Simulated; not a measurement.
## Au (Fm-3m) as a conductor: channels at the Fermi level

Wanted: the ballistic conductance of Au (Fm-3m) along low-index directions, as a figure of merit for narrow wires.

Program: an electronic-structure code. Level of theory: plane-wave DFT, RPBE, PAW files; ballistic transport by layer matching (Landauer), zero bias, in the first sound run; inputs show where later runs differ. Results are calculated unless marked as measured.

## 1. Set-up

Symmetry: Fm-3m, No. 225, cubic system. The conventional cell has a = 4.070 Å, b = 4.070 Å, c = 4.070 Å, α = 90.00°, β = 90.00°, γ = 90.00°. Nearest to Au lie 12 Au at 2.88 Å.

## 2. Ground state

A single point of the primitive cell comes first: the pressure and the density of states show where the cell and the Fermi level stand, and the states by energy give velocity sums over the whole Fermi surface.

The input, input.yaml:

```yaml
crystal:
  lattice:
    - [0.0, 2.035, 2.035]
    - [2.035, 0.0, 2.035]
    - [2.035, 2.035, 0.0]
  atoms:
    - { symbol: Au, position: [0.0, 0.0, 0.0] }
hamiltonian:
  xc: rpbe
scf:
  occupations: { method: fermi_dirac, width: 0.1 }
kpoints:
  mp_grid: { grid: [17, 17, 17] }
output:
  states_by_energy: { minimum_broadening: 0.025 }
  dos: { projected: false, e_range: [-8, 6], de: 0.05 }
  forces: true
  stress: true
```

On the command line:

```sh
> dft run input.yaml --threads 2 --pin off --max-ram 4096MiB --backend cpu --events-out ev --progress --plain --runs-dir out
```

Numbers of over 12 decimals in the logs are rounded to 6 here.

The log of the run:

```text
Engine: dft, x86_64-unknown-linux-gnu
Pseudopotentials: kind: paw
Pseudopotential: Au, paw, valence charge 19, recommended cutoff 420 eV (normal), Au.paw
Functional definition: RPBE
  parameter kappa = 0.804
  parameter beta = 0.066725
  exchange = rpbe_x(kappa = kappa, mu = beta*pi^2/3)
  correlation = pbe_c(beta = beta)
Crystal: 1 atoms, lattice volume = 16.855 Å³
Basis set: ecut = 420 eV, 331 PW (Γ), exchange–correlation on 40×40×40 points (8 copies of the dense FFT grid, shifted against one another)
Bands: 14, of which v1, the nominal top of the filled ones, is band 10 counted from 1 (9 counted from 0)
Symmetry: 48 space group operations
Space group: Fm-3m (ITA 225), of the structure as read, at distance tolerance 2.6e-5 Å
k-points: 165 of 4913
Non-local potential: Au, projectors of the file, l = 0: 3, l = 1: 2, l = 2: 2, l = 3: 1
PAW form: soft (Blöchl's): semilocal exchange-correlation on the pseudo side does not see the compensation charge
PAW frozen core: Au, regenerated for the run's functional, and the local potential with it (the file was generated under x = pbe(κ = 0.804, μ = 0.219515), c = pbe(β = 0.066725))
PAW one-centre angular grid: Au, 590 points (default); XC on 64 Gauss nodes
Initial density: superposition of atomic densities (neutral atoms: chi_scale 0, normalization atom), corrected by the library's trained network
Initial wavefunctions: pseudopotential atomic-orbital guess
Functional: x = rpbe, c = pbe(β = 0.066725)
SCF iter   1: F=—  HF=-13163.415722 eV  |F-HF|=—  |Δ(HF+E_count)|=         —  Δρ=3.95e-3  dr2=2.22e-3  ethr=1.77e-3  ⟨swp⟩=4.6  Hψ=11630  notcnv=0
preconditioner: auto → none  [metal: Δε(μ)=0.099 eV  Ē_g=16.189 eV  σ=0.100 eV  W_gap=0.24  n_scr=8 (ndim 8)  ℏωp=30.0 eV  f_vac=0.000  D(μ)=0.29/eV (n_scr^D=0)  sad-step TF]
SCF iter   2: F=—  HF=-13163.415626 eV  |F-HF|=—  |Δ(HF+E_count)|=   9.59e-5  Δρ=1.76e-3  dr2=3.81e-4  ethr=1.17e-5  ⟨swp⟩=1.4  Hψ=3957  notcnv=0
SCF iter   3: F=—  HF=-13163.415646 eV  |F-HF|=—  |Δ(HF+E_count)|=   2.01e-5  Δρ=2.87e-4  dr2=3.95e-6  ethr=2.00e-6  ⟨swp⟩=2.1  Hψ=3180  notcnv=0
SCF iter   4: F=—  HF=-13163.415649 eV  |F-HF|=—  |Δ(HF+E_count)|=   3.46e-6  Δρ=3.43e-5  dr2=1.02e-7  ethr=2.08e-8  ⟨swp⟩=2.0  Hψ=3595  notcnv=0
iter 5 did not close the SCF: its close was put off for the readings that it lacked (scf_convergence_deferred on its scf_iter line)
SCF iter   5: F=-13163.415649 eV  HF=-13163.415649 eV  |F-HF|=5.68e-10  |Δ(HF+E_count)|=   1.14e-7  Δρ=3.96e-6  dr2=1.90e-9  ethr=5.35e-10  ⟨swp⟩=2.0  Hψ=3873  notcnv=0
SCF iter   6: F=-13163.415649 eV  HF=-13163.415649 eV  |F-HF|=1.09e-11  |Δ(HF+E_count)|=  2.67e-10  Δρ=3.95e-7  dr2=2.00e-11  ethr=1.00e-11  ⟨swp⟩=2.1  Hψ=6781  notcnv=0
SCF 1 converged in 6 iterations: F = -13163.415649 eV  dr2 = 2.00e-11
  greatest PAW one-centre occupation: 1.000 electrons in one spin orbital (limit 2), on the Au atom at site 0 (counted from 0), in its partial waves of l = 0
NSCF: frozen V_eff on 8 k-points
SCF converged after 6 iterations
Free energy (F): -13163.415649 eV
Harris-Foulkes:  -13163.415649 eV  (|F-HF|=1.09e-11)
Internal energy: -13163.406232 eV  (E = F + TS)
E sigma→0 (E₀):  -13163.410941 eV
Entropy (-TS):   -0.009417 eV (-9.417 meV/atom)
Fermi energy:    21.156033 eV
--- Per-component energies (eV) ---
  E_band       = -199.789844
  E_kinetic    = 605.638289
  E_local      = -1687.969966  (includes V_loc(G=0)·N_el)
  E_nonlocal   = 73.598105
  E_hartree    = 722.747148
  E_xc         = -228.621898
  E_vxc        = -275.679913  (∫ρ·V_xc dr)
  E_paw        = -9720.821009  (= ΣΔE_a)
  E_vpaw       = -360.871960  (= ΣTr[D̂ρ^β])
  E_aug_tail   = 0.001535  (compensation charges beyond the density's cutoff)
  E_ewald      = -2927.931232
  E_core_change = -0.047204  (= ΣΔE_core)
  E_smearing   = -0.009417  (= −TS)
  E_closure    = 0.000000  (closes the sum)
  Σ components = -13163.415649   (vs F -13163.415649, Δ=0.00e0)
--- Forces (eV/Å), atoms counted from 1 ---
  atom   1  Au     0.00000000    -0.00000000     0.00000000
  max |Σ_I F_I| component: 1.85e-32 eV/Å
--- Stress (GPa, compression-positive) ---
       14.873953       0.000000       0.000000
        0.000000      14.873953      -0.000000
        0.000000       0.000000      14.873953
  P = ⅓ Tr σ = 14.8740 GPa (148.740 kbar)
--- Band table (eV; the first three rows and the last of 165) ---
  k-point 0: bands = [... 6 lower, 16.2944, 16.2944, 17.8365, 17.8365, 35.5156, 39.6009, 39.6009, 39.6009]
  k-point 1: bands = [... 6 lower, 16.3371, 16.3371, 17.8170, 17.8170, 35.6617, 38.8184, 39.7488, 39.7488]
  k-point 2: bands = [... 6 lower, 16.4460, 16.4460, 17.7797, 17.7797, 35.9816, 37.2433, 40.1659, 40.1659]
  k-point 164: bands = [... 6 lower, 15.9767, 17.7127, 19.3517, 25.4858, 27.3223, 27.8599, 30.7782, 43.3397]
```

The job ended after 36 s (2 threads of AMD EPYC 9R45, shared host; peak memory 1 GiB).

The column dr2 measures how far the density is from self-consistency, as an energy; F and HF (Harris–Foulkes) agree once it is small.

This step gave:

```
free energy             : -13163.4156 eV
energy at zero smearing : -13163.4109 eV
Fermi energy            : 21.16 eV
pressure                : 14.87 GPa
```

The density of states has structure finer than the step of the table below, so its rows give means over 0.25 eV, whole bins alone (the curve runs from -8 to 6 eV). Peaks (eV: height): -6.650: 1.94, -4.550: 3.93, -4.000: 2.11, -3.450: 2.29, -2.150: 3.13.

Cut short of the highest computed levels, where the bands run out. Density of states against energy, zero at the Fermi level; means over each step:

| energy (eV) | density of states (states/eV a cell) |
| --- | --- |
| -7.75 | 0.246 |
| -7.50 | 0.493 |
| -7.25 | 0.768 |
| -7.00 | 1.25 |
| -6.75 | 1.79 |
| -6.50 | 1.80 |
| -6.25 | 1.66 |
| -6.00 | 1.26 |
| -5.75 | 1.46 |
| -5.50 | 1.84 |
| -5.25 | 1.88 |
| -5.00 | 2.02 |
| -4.75 | 2.61 |
| -4.50 | 3.11 |
| -4.25 | 1.50 |
| -4.00 | 1.78 |
| -3.75 | 1.82 |
| -3.50 | 2.10 |
| -3.25 | 1.87 |
| -3.00 | 1.58 |
| -2.75 | 1.60 |
| -2.50 | 1.82 |
| -2.25 | 2.62 |
| -2.00 | 1.87 |
| -1.75 | 0.602 |
| -1.50 | 0.270 |
| -1.25 | 0.276 |
| -1.00 | 0.288 |
| -0.75 | 0.283 |
| -0.50 | 0.278 |
| -0.25 | 0.282 |
| 0.00 | 0.285 |
| 0.25 | 0.278 |
| 0.50 | 0.277 |
| 0.75 | 0.279 |
| 1.00 | 0.280 |
| 1.25 | 0.279 |
| 1.50 | 0.270 |
| 1.75 | 0.265 |
| 2.00 | 0.257 |
| 2.25 | 0.254 |
| 2.50 | 0.263 |
| 2.75 | 0.245 |
| 3.00 | 0.249 |
| 3.25 | 0.387 |
| 3.50 | 0.356 |
| 3.75 | 0.313 |
| 4.00 | 0.264 |
| 4.25 | 0.245 |
| 4.50 | 0.262 |
| 4.75 | 0.309 |
| 5.00 | 0.341 |
| 5.25 | 0.374 |
| 5.50 | 0.389 |
| 5.75 | 0.387 |

The pressure of 15 GPa shows that this functional would expand the cell, by an amount that the stiffness sets; the lattice is kept as given.

## 3. Current along the normal of (100)

The cell is set up so that its first two vectors span the (100) plane. A perfect crystal passes every channel, so the count of right-moving states at the Fermi level is the result. The mesh across the current, 28×28, is finer than the density's, because channels open and close sharply across the zone. Energies from -0.27 to 0.27 eV in steps of 0.036 eV cover the slope of the Fermi function at 300 K, so the program can form a conductance.

System of this step: Au. It takes space group Fm-3m (No. 225, cubic). Conventional cell: a = 4.070 Å, b = 4.070 Å, c = 4.070 Å, α = 90.00°, β = 90.00°, γ = 90.00°. Nearest to Au lie 12 Au at 2.88 Å. built on the (1 0 0) plane.

The input, input.yaml:

```yaml
crystal:
  lattice:
    - [2.8779245994, 0.0, 0.0]
    - [0.0, 2.8779245994, 0.0]
    - [0.0, 0.0, 4.07]
  atoms:
    - { symbol: Au, position: [0.0, 0.0, 0.0] }
    - { symbol: Au, position: [0.5, 0.5, 0.5] }
hamiltonian:
  xc: rpbe
scf:
  occupations: { method: fermi_dirac, width: 0.1 }
kpoints:
  mp_grid: { grid: [14, 14, 10] }
output:
  transmission:
    leads: [[0, 0]]
    kmesh: [28, 28]
    e_range: [-0.27, 0.27]
    de: 0.036
```

The log of the run:

```text
[...]
Crystal: 2 atoms, lattice volume = 33.710 Å³
Basis set: ecut = 420 eV, 673 PW (Γ)
Bands: 23, of which v1, the nominal top of the filled ones, is band 19 counted from 1 (18 counted from 0)
Symmetry: 32 space group operations
[...]
k-points: 216 of 1960
[...]
SCF iter   1: F=—  HF=-26326.830574 eV  |F-HF|=—  |Δ(HF+E_count)|=         —  Δρ=4.08e-3  dr2=4.77e-3  ethr=1.77e-3  ⟨swp⟩=4.5  Hψ=18407  notcnv=0
[...]
SCF iter   6: F=-26326.830841 eV  HF=-26326.830841 eV  |F-HF|=2.02e-9  |Δ(HF+E_count)|=   4.13e-9  Δρ=3.77e-6  dr2=3.42e-9  ethr=2.63e-10  ⟨swp⟩=2.2  Hψ=10205  notcnv=0
SCF 1 converged in 6 iterations: F = -26326.830841 eV  dr2 = 3.42e-9
[...]
transmission: 72 of 720 steps passed
transmission: 144 of 720 steps passed
[...]
transmission: 720 of 720 steps passed
SCF converged after 6 iterations
Free energy (F): -26326.830841 eV
[...]
Internal energy: -26326.813107 eV  (E = F + TS)
E sigma→0 (E₀):  -26326.821974 eV
Entropy (-TS):   -0.017734 eV (-8.867 meV/atom)
Fermi energy:    21.093388 eV
[...]
--- Band table (eV; the first three rows and the last of 216) ---
  k-point 0: bands = [... 15 lower, 17.8387, 19.0183, 19.3951, 19.3951, 22.0609, 26.9670, 31.1364, 31.1364]
  k-point 1: bands = [... 15 lower, 17.8652, 18.9867, 19.2788, 19.2788, 21.2815, 27.9452, 31.3843, 31.3843]
  k-point 2: bands = [... 15 lower, 17.9426, 18.8957, 18.9623, 18.9623, 19.8161, 30.0200, 32.0910, 32.0910]
  k-point 215: bands = [... 15 lower, 17.6833, 19.3986, 19.3986, 25.8939, 25.8939, 27.4208, 27.4208, 27.4208]
--- Transmission ---
  basis      : 69 plane waves across, 6 finite elements along
  points     : 120, standing for a mesh of 28 x 28
  filling    : by the input's occupations and mesh, since the crystals that have channels conduct as metals do. If one of these is a semiconductor, that mesh has misplaced its level
  energies   : 16 from -0.270000 to 0.270000 eV about the Fermi level, 0.036000 eV apart; the leads are filled to 0.000000 eV, and channels, transmission and decay are at 0.018000 eV
  crystal 0  : Au2, at the sites [0, 0], period 4.0700 Å: whole cells are its period
    offset         : up to 0.0000 Å between an atom of the period and one for which it stands
    filled         : 3.7 meV under the level at which it is neutral
    channels       : 9.553571e-1 a spin
    conductance    : 8.8774e14 S/m² at 300 K; may be off by some 0.0 % by where its bands' edges are placed, 3.5 % from the k-mesh, 0.0 % from the distance to neutral
    slowest decay  : 0.0754 /Å at (0.4643, 0.4286)
```

Run time: 17 s. Hardware: 2 threads; peak memory 0.4 GiB; 33 s of CPU time.

Numbers from this step:

* free energy: -26326.8308 eV
* energy at zero smearing: -26326.8220 eV
* Fermi energy: 21.09 eV
* cell area: 8.282 Å²
* ballistic conductance of the lead: 8.88e14 S/m²
* estimated errors of the lead's conductance: 0, 3.5, 0 % (band edges, k-mesh, distance from neutral)
* lead conductance per cell: 0.9490 G₀

Per spin. Table of open channels, zone mean, lead by energy, zero at the Fermi level:

| energy (eV) | open channels, zone mean, lead |
| --- | --- |
| -0.270 | 0.915 |
| -0.234 | 0.904 |
| -0.198 | 0.915 |
| -0.162 | 0.925 |
| -0.126 | 0.925 |
| -0.090 | 0.935 |
| -0.054 | 0.945 |
| -0.018 | 0.945 |
| 0.018 | 0.955 |
| 0.054 | 0.955 |
| 0.090 | 0.955 |
| 0.126 | 0.966 |
| 0.162 | 0.966 |
| 0.198 | 0.966 |
| 0.234 | 0.966 |
| 0.270 | 0.991 |

Open channels over k1 and k2. At -0.0180 eV from the Fermi level (the log's summary may quote the solved energy on the other side of it).

Ten even steps from '0' (0.00) to '9' (2.00), each cell a mean:
```
0015555555555555555555555510
0255555555555555555555555552
0555555555555555555555555555
0444444444444444444444444444
0555555555555555555555555555
0555555555555555555555555555
7555555555555555555555555555
9555555555555555555555555555
6444444444444444444444444444
0555555555555555555555555555
0555555555555555555555555555
0555555555555555555555555555
4444444444444444444444444444
9555555555555555555555555555
9555555555555555555555555555
0444444444444444444444444444
0555555555555555555555555555
0444444444444444444444444444
0444444444444444444444444444
0344444444444444444444444443
0024444444444444444444444420
0001111118881111188811111100
```
Columns: k1 (b1) from -0.5 to 0.464; rows upwards: k2 (b2) from -0.5 to 0.464.

K parallel (0, 0); listed up to 1.5 Å⁻¹. The Im kz of the slowest decaying states by energy, zero at the Fermi level:

| energy (eV) | decay 1 (Å⁻¹) | decay 2 (Å⁻¹) | decay 3 (Å⁻¹) | decay 4 (Å⁻¹) |
| --- | --- | --- | --- | --- |
| -0.270 | 0.461 | 0.878 | 0.900 | 0.931 |
| -0.234 | 0.465 | 0.883 | 0.902 | 0.937 |
| -0.198 | 0.469 | 0.888 | 0.903 | 0.943 |
| -0.162 | 0.473 | 0.893 | 0.904 | 0.949 |
| -0.126 | 0.477 | 0.898 | 0.906 | 0.955 |
| -0.090 | 0.480 | 0.903 | 0.907 | 0.960 |
| -0.054 | 0.484 | 0.908 | 0.908 | 0.966 |
| -0.018 | 0.487 | 0.910 | 0.913 | 0.971 |
| 0.018 | 0.491 | 0.911 | 0.918 | 0.977 |
| 0.054 | 0.494 | 0.912 | 0.923 | 0.982 |
| 0.090 | 0.498 | 0.913 | 0.928 | 0.987 |
| 0.126 | 0.501 | 0.914 | 0.933 | 0.992 |
| 0.162 | 0.504 | 0.915 | 0.938 | 0.997 |
| 0.198 | 0.507 | 0.916 | 0.943 | 1.00 |
| 0.234 | 0.510 | 0.918 | 0.948 | 1.01 |
| 0.270 | 0.513 | 0.919 | 0.953 | 1.01 |

The program's largest error estimate for it is 3.5 %, from the k-mesh.

By hand: G/A = G0 N/A = 7.748×10⁻⁵ S × 0.9490 / 8.282×10⁻²⁰ m² = 0.888×10¹⁵ S/m², with N the thermal mean of the channels per spin.

## 4. Current along the normal of (110)

The cell is set up so that its first two vectors span the (110) plane. A perfect crystal passes every channel, so the count of right-moving states at the Fermi level is the result.

This run holds the same structure in another cell (b 2.878 → 4.070 Å, c 4.070 → 2.878 Å).

The input, input.yaml:

```yaml
crystal:
  lattice:
    - [2.8779245994, 0.0, 0.0]
    - [0.0, 4.07, 0.0]
    - [0.0, 0.0, 2.8779245994]
  atoms:
    - { symbol: Au, position: [0.0, 0.0, 0.0] }
    - { symbol: Au, position: [0.5, 0.5, 0.5] }
hamiltonian:
  xc: rpbe
scf:
  occupations: { method: fermi_dirac, width: 0.1 }
kpoints:
  mp_grid: { grid: [14, 10, 14] }
output:
  transmission:
    leads: [[0, 0]]
    kmesh: [28, 20]
    e_range: [-0.27, 0.27]
    de: 0.036
```

The log of the run:

```text
[...]
Crystal: 2 atoms, lattice volume = 33.710 Å³
Basis set: ecut = 420 eV, 673 PW (Γ)
Bands: 23, of which v1, the nominal top of the filled ones, is band 19 counted from 1 (18 counted from 0)
Symmetry: 32 space group operations
[...]
k-points: 216 of 1960
[...]
SCF iter   1: F=—  HF=-26326.830574 eV  |F-HF|=—  |Δ(HF+E_count)|=         —  Δρ=4.08e-3  dr2=4.77e-3  ethr=1.77e-3  ⟨swp⟩=4.5  Hψ=18414  notcnv=0
[...]
SCF iter   6: F=-26326.830841 eV  HF=-26326.830841 eV  |F-HF|=1.99e-9  |Δ(HF+E_count)|=   5.32e-9  Δρ=3.75e-6  dr2=3.37e-9  ethr=2.63e-10  ⟨swp⟩=2.2  Hψ=10188  notcnv=0
SCF 1 converged in 6 iterations: F = -26326.830841 eV  dr2 = 3.37e-9
[...]
transmission: 68 of 660 steps passed
transmission: 132 of 660 steps passed
[...]
transmission: 660 of 660 steps passed
SCF converged after 6 iterations
Free energy (F): -26326.830841 eV
[...]
Internal energy: -26326.813107 eV  (E = F + TS)
E sigma→0 (E₀):  -26326.821974 eV
Entropy (-TS):   -0.017734 eV (-8.867 meV/atom)
Fermi energy:    21.093389 eV
[...]
--- Band table (eV; the first three rows and the last of 216) ---
  k-point 0: bands = [... 15 lower, 17.8387, 19.0183, 19.3951, 19.3951, 22.0609, 26.9670, 31.1364, 31.1364]
  k-point 1: bands = [... 15 lower, 17.8430, 18.9224, 19.0009, 19.3561, 22.5772, 26.8298, 30.6714, 31.3765]
  k-point 2: bands = [... 15 lower, 17.8793, 18.2510, 18.6646, 19.2407, 23.6923, 26.3776, 29.7108, 32.0647]
  k-point 215: bands = [... 15 lower, 17.6833, 19.3986, 19.3986, 25.8939, 25.8939, 27.4208, 27.4208, 27.4208]
--- Transmission ---
  basis      : 101 plane waves across, 4 finite elements along
  points     : 165, standing for a mesh of 28 x 20
[...]
crystal 0  : Au2, at the sites [0, 0], period 2.8779 Å: whole cells are its period
[...]
filled         : 4.0 meV under the level at which it is neutral
    channels       : 1.398214e0 a spin
[...]
slowest decay  : 0.0795 /Å at (0.0714, 0.4500)
```

It took 35 s on 2 threads; peak memory 0.39 GiB.

This step gave:

```
cell area                                  : 11.71 Å²
ballistic conductance of the lead          : 9.21e14 S/m²
estimated errors of the lead's conductance : 0, 3.6, 0.1 % (band edges, k-mesh, distance from neutral)
lead conductance per cell                  : 1.392 G₀
```

Per spin. Table of open channels, zone mean, lead by energy, zero at the Fermi level:

| energy (eV) | open channels, zone mean, lead |
| --- | --- |
| -0.270 | 1.36 |
| -0.234 | 1.37 |
| -0.198 | 1.37 |
| -0.162 | 1.38 |
| -0.126 | 1.39 |
| -0.090 | 1.38 |
| -0.054 | 1.38 |
| -0.018 | 1.38 |
| 0.018 | 1.40 |
| 0.054 | 1.41 |
| 0.090 | 1.41 |
| 0.126 | 1.40 |
| 0.162 | 1.40 |
| 0.198 | 1.40 |
| 0.234 | 1.40 |
| 0.270 | 1.43 |

Open channels over k1 and k2. At -0.0180 eV from the Fermi level (the log's summary may quote the solved energy on the other side of it).

Ten even steps from '_' (0.00) to '@' (2.00):
```
@@@@@@@@@@@@@@@@@@@@@@@@__________@@@@@@@@@@@@@@@@@@@@@@
@@@@++++@@@@@@@@@@@@@@@@@@@@@@@@@@@@@@@@@@@@@@@@@@++++@@
@@++++++++++@@@@@@@@@@@@@@@@@@@@@@@@@@@@@@@@@@++++++++++
@@++++++++++++++@@@@@@@@@@@@@@@@@@@@@@@@@@++++++++++++++
@@++++++++++++++++++@@@@@@@@@@@@@@@@@@++++++++++++++++++
@@++++++++++++++++++++@@@@@@@@@@@@@@++++++++++++++++++++
@@++++++++++++++++++++++++@@@@@@++++++++++++++++++++++++
@@++++++++++++++++++++++++++++++++++++++++++++++++++++++
@@++++++++++++++++++++++++++++++++++++++++++++++++++++++
@@++++++++++++++++++++++++++++++++++++++++++++++++++++++
@@++++++++++++++++++++++++++++++++++++++++++++++++++++++
@@++++++++++++++++++++++++++++++++++++++++++++++++++++++
@@++++++++++++++++++++++++@@@@@@++++++++++++++++++++++++
@@++++++++++++++++++++@@@@@@@@@@@@@@++++++++++++++++++++
@@++++++++++++++++++@@@@@@@@@@@@@@@@@@++++++++++++++++++
@@++++++++++++++@@@@@@@@@@@@@@@@@@@@@@@@@@++++++++++++++
@@++++++++++@@@@@@@@@@@@@@@@@@@@@@@@@@@@@@@@@@++++++++++
@@@@++++@@@@@@@@@@@@@@@@@@@@@@@@@@@@@@@@@@@@@@@@@@++++@@
@@@@@@@@@@@@@@@@@@@@@@@@__________@@@@@@@@@@@@@@@@@@@@@@
@@@@@@@@@@@@@@@@@@@@@@@@__________@@@@@@@@@@@@@@@@@@@@@@
```
Columns: k1 (b1) from -0.5 to 0.464; rows upwards: k2 (b2) from -0.5 to 0.45.

K parallel (0, 0); listed up to 1.5 Å⁻¹. Table of Im kz of the slowest decaying states by energy, zero at the Fermi level:

| energy (eV) | decay 1 (Å⁻¹) | decay 2 (Å⁻¹) | decay 3 (Å⁻¹) | decay 4 (Å⁻¹) |
| --- | --- | --- | --- | --- |
| -0.270 | 0.172 | 0.534 | 0.554 | 0.828 |
| -0.234 | 0.172 | 0.537 | 0.554 | 0.830 |
| -0.198 | 0.171 | 0.540 | 0.555 | 0.832 |
| -0.162 | 0.170 | 0.543 | 0.555 | 0.834 |
| -0.126 | 0.169 | 0.546 | 0.556 | 0.836 |
| -0.090 | 0.168 | 0.549 | 0.556 | 0.838 |
| -0.054 | 0.166 | 0.552 | 0.556 | 0.840 |
| -0.018 | 0.165 | 0.555 | 0.557 | 0.842 |
| 0.018 | 0.164 | 0.557 | 0.557 | 0.844 |
| 0.054 | 0.162 | 0.557 | 0.560 | 0.846 |
| 0.090 | 0.160 | 0.558 | 0.563 | 0.848 |
| 0.126 | 0.158 | 0.558 | 0.565 | 0.849 |
| 0.162 | 0.156 | 0.558 | 0.568 | 0.851 |
| 0.198 | 0.154 | 0.559 | 0.570 | 0.853 |
| 0.234 | 0.151 | 0.559 | 0.572 | 0.855 |
| 0.270 | 0.149 | 0.559 | 0.575 | 0.856 |

The ballistic conductance of the lead is 9.2e14 S/m², 3.7 % over the 8.9e14 S/m² of the last finished run, no more than the error estimates, leads' steps apart, of 3.5 and 3.6 % together.

(Continued in part 2 of 3.)

[Logs are printed without paths, hosts, clocks, repeated set-up lines and the standing remarks that a program may print on its own settings, such as how far it seeks lower states.]

[Hosts, paths, dates, database ids (printed as entryN), source tags and the programs' standing remarks are cut or masked in the printed files.]
